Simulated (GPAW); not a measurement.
## Energy-loss spectra of NaScSe2 at finite momentum

What would EELS show for NaScSe2 at finite q?

Method: DFT, PBE, plane-wave PAW (GPAW data sets), scalar-relativistic, RPA, finite momentum transfer, in GPAW 26.7.0.

This is a report of a sequence of runs, with most program output left out.

## Step 1: Set-up

Symmetry: R-3m, No. 166, trigonal system. Conventional cell: a = 3.919 Å, b = 3.919 Å, c = 20.708 Å, α = 90.00°, β = 90.00°, γ = 120.00°. Nearest to Se lie 3 Sc at 2.72 Å and 3 Na at 2.98 Å. Nearest to Sc lie 6 Se at 2.72 Å. Nearest to Na lie 6 Se at 2.98 Å. Farther neighbours and most contacts between anions are not listed.

As a file:

```cif
data_structure
_symmetry_space_group_name_H-M 'P 1'
_symmetry_Int_Tables_number 1
_cell_length_a 7.2641
_cell_length_b 7.2641
_cell_length_c 7.2641
_cell_angle_alpha 31.300
_cell_angle_beta 31.300
_cell_angle_gamma 31.300
_cell_volume 91.82
loop_
_atom_site_label
_atom_site_type_symbol
_atom_site_fract_x
_atom_site_fract_y
_atom_site_fract_z
_atom_site_occupancy
Se1 Se 0.76042 0.76042 0.76042 1
Se2 Se 0.23958 0.23958 0.23958 1
Sc3 Sc 0.50000 0.50000 0.50000 1
Na4 Na 0.00000 0.00000 0.00000 1
```

## Step 2: Ground state

The self-consistent density comes first; it also tells whether there is a gap, which decides the occupations and the need for a Drude term.

This step: DFT, PBE, plane-wave PAW (GPAW data sets), scalar-relativistic, ground state (GPAW 26.7.0).

File gs.py:

```python
from ase import Atoms
from ase.dft.bandgap import bandgap
from gpaw import GPAW, PW, FermiDirac

atoms = Atoms(['Se', 'Se', 'Sc', 'Na'],
              cell=[[1.959549965388, 1.131346700007, 6.902670000000],
                    [-1.959549965388, 1.131346700007, 6.902670000000],
                    [0.000000000000, -2.262693400014, 6.902670000000]],
              scaled_positions=[[0.760420000000, 0.760420000000, 0.760420000000],
                                [0.239580000000, 0.239580000000, 0.239580000000],
                                [0.500000000000, 0.500000000000, 0.500000000000],
                                [0.000000000000, 0.000000000000, 0.000000000000]],
              pbc=[True, True, True])
atoms.calc = GPAW(mode=PW(500), xc='PBE', kpts={'size': (7, 7, 7), 'gamma': True},
                  occupations=FermiDirac(0.05), maxiter=150, txt='gs.txt')
print('energy (eV)', atoms.get_potential_energy())
print('Fermi level (eV)', atoms.calc.get_fermi_level())
print('valence electrons', atoms.calc.get_number_of_electrons())
print('gap (eV)', bandgap(atoms.calc, output=None)[0])
print('direct gap (eV)', bandgap(atoms.calc, direct=True, output=None)[0])
atoms.calc.write('gs.gpw')
```

Launch:

```sh
$ OMP_NUM_THREADS=1 python gs.py
```

Elapsed: 1.9 min, on 1 thread of Arm Neoverse V1, shared host; peak memory 0.29 GiB.

Read-outs, printed or worked out from the files:

* energy: -19.34 eV
* Fermi energy: 4.886 eV
* gap on the k-mesh: 1.300 eV
* direct gap on the mesh: 1.936 eV
* electrons: 30

There is a gap, 1.30 eV on this mesh (points off the mesh can give less).

## Step 3: Bands for the response

The response needs many more empty bands than the density does.

This step: DFT, PBE, plane-wave PAW (GPAW data sets), scalar-relativistic, bands at fixed density (GPAW 26.7.0).

File nscf.py:

```python
from ase.dft.bandgap import bandgap
from gpaw import GPAW, FermiDirac

calc = GPAW('gs.gpw').fixed_density(kpts={'size': (9, 9, 9), 'gamma': True}, nbands=65, convergence={'bands': 59},
                                    occupations=FermiDirac(0.001), txt='nscf.txt')
print('gap (eV)', bandgap(calc, output=None)[0])
print('direct gap (eV)', bandgap(calc, direct=True, output=None)[0])
print('top band over the Fermi level (eV)', min(calc.get_eigenvalues(kpt=k)[58] for k in range(len(calc.get_ibz_k_points()))) - calc.get_fermi_level())
calc.write('full.gpw', mode='all')
```

Launch:

```sh
$ OMP_NUM_THREADS=1 python nscf.py
```

Wall time 15 min (1 thread); peak memory 0.5 GiB.

Numbers from this step:

| Property | Result |
| --- | --- |
| gap on the k-mesh | 1.289 eV |

## Step 4: Loss at finite momentum

At finite momentum transfer the loss function −Im 1/ε shows plasmons and single-particle transitions.

This step: DFT, PBE, plane-wave PAW (GPAW data sets), scalar-relativistic, RPA, finite momentum transfer (GPAW 26.7.0).

File eels.py:

```python
import numpy as np
from gpaw.response.df import DielectricFunction

df = DielectricFunction('full.gpw', frequencies={'type': 'nonlinear', 'domega0': 0.03, 'omega2': 8},
                        ecut=60,
                        eta=0.15,
                        nbands=59,
                        txt='df.txt')
for i, q_c in enumerate([[0.1111111111, 0.0000000000, 0.0000000000], [0.2222222222, 0.0000000000, 0.0000000000], [0.4444444444, 0.0000000000, 0.0000000000]]):
    df.get_eels_spectrum(xc='RPA', q_c=np.array(q_c), filename=f'eels_{i}.csv')
```

Launch:

```sh
$ OMP_NUM_THREADS=1 python eels.py
```

Run time: 15 min. Hardware: 1 thread; peak memory 0.57 GiB.

This step gave:

| Property | Result |
| --- | --- |
| centre of weight of the strongest loss peak in the window | 16.77 eV |

The momentum lies along (0.85, 0.49, 0.16); shown as far as the bands summed reach, 27 eV. Table of loss function −Im 1/ε(q,E) by energy loss; read off at these points:

| energy loss (eV) | q = 0.21 Å⁻¹ | q = 0.42 Å⁻¹ |
| --- | --- | --- |
| 0.0 | 0 | 0 |
| 1.0 | 0.00280 | 0.00233 |
| 2.0 | 0.0125 | 0.00833 |
| 3.0 | 0.0891 | 0.0514 |
| 4.0 | 0.0879 | 0.108 |
| 5.0 | 0.148 | 0.131 |
| 6.0 | 0.221 | 0.186 |
| 7.0 | 0.240 | 0.244 |
| 8.0 | 0.307 | 0.292 |
| 9.0 | 0.326 | 0.276 |
| 10.0 | 0.404 | 0.343 |
| 11.0 | 0.487 | 0.466 |
| 12.0 | 0.562 | 0.517 |
| 13.0 | 0.811 | 0.827 |
| 14.0 | 1.14 | 1.08 |
| 15.0 | 1.50 | 1.38 |
| 15.4 | 1.69 | 1.44 |
| 16.0 | 1.54 | 1.33 |
| 16.6 | 1.96 | 1.57 |
| 16.9 | 1.88 | 1.60 |
| 17.0 | 1.84 | 1.58 |
| 18.0 | 1.45 | 1.28 |
| 19.0 | 1.25 | 1.22 |
| 20.0 | 1.06 | 1.15 |
| 21.0 | 0.925 | 0.992 |
| 22.0 | 0.692 | 0.812 |
| 23.0 | 0.589 | 0.647 |
| 24.0 | 0.504 | 0.583 |
| 25.0 | 0.446 | 0.492 |
| 26.0 | 0.332 | 0.389 |
| 27.0 | 0.376 | 0.388 |

The loss function −Im 1/ε(q,E) (q = 0.21 Å⁻¹) has its highest peak at 16.6 eV.

## Step 5: Summary of results

| Quantity | Value |
| --- | --- |
| centre of weight of the strongest loss peak in the window (loss at finite momentum, q = 0.21 per Å) | 16.8 eV |

In words: At q = 0.21 Å⁻¹ the loss function has distinct maxima near 15.4 eV and 16.6 eV. Heights and fine structure depend on the k-mesh and the broadening typed. The window ends at 27 eV, and stronger loss can lie above it. Excitons are missing, and the PBE gap sets the onset of loss too low as a rule.

[Machine, clock and banner lines and Python warnings are left out of the logs.]

[Logs are printed without paths, hosts, clocks, repeated set-up lines and the standing remarks that a program may print on its own settings, such as how far it seeks lower states.]

[Hosts, paths, dates, database ids (printed as entryN), source tags and the programs' standing remarks are cut or masked in the printed files.]
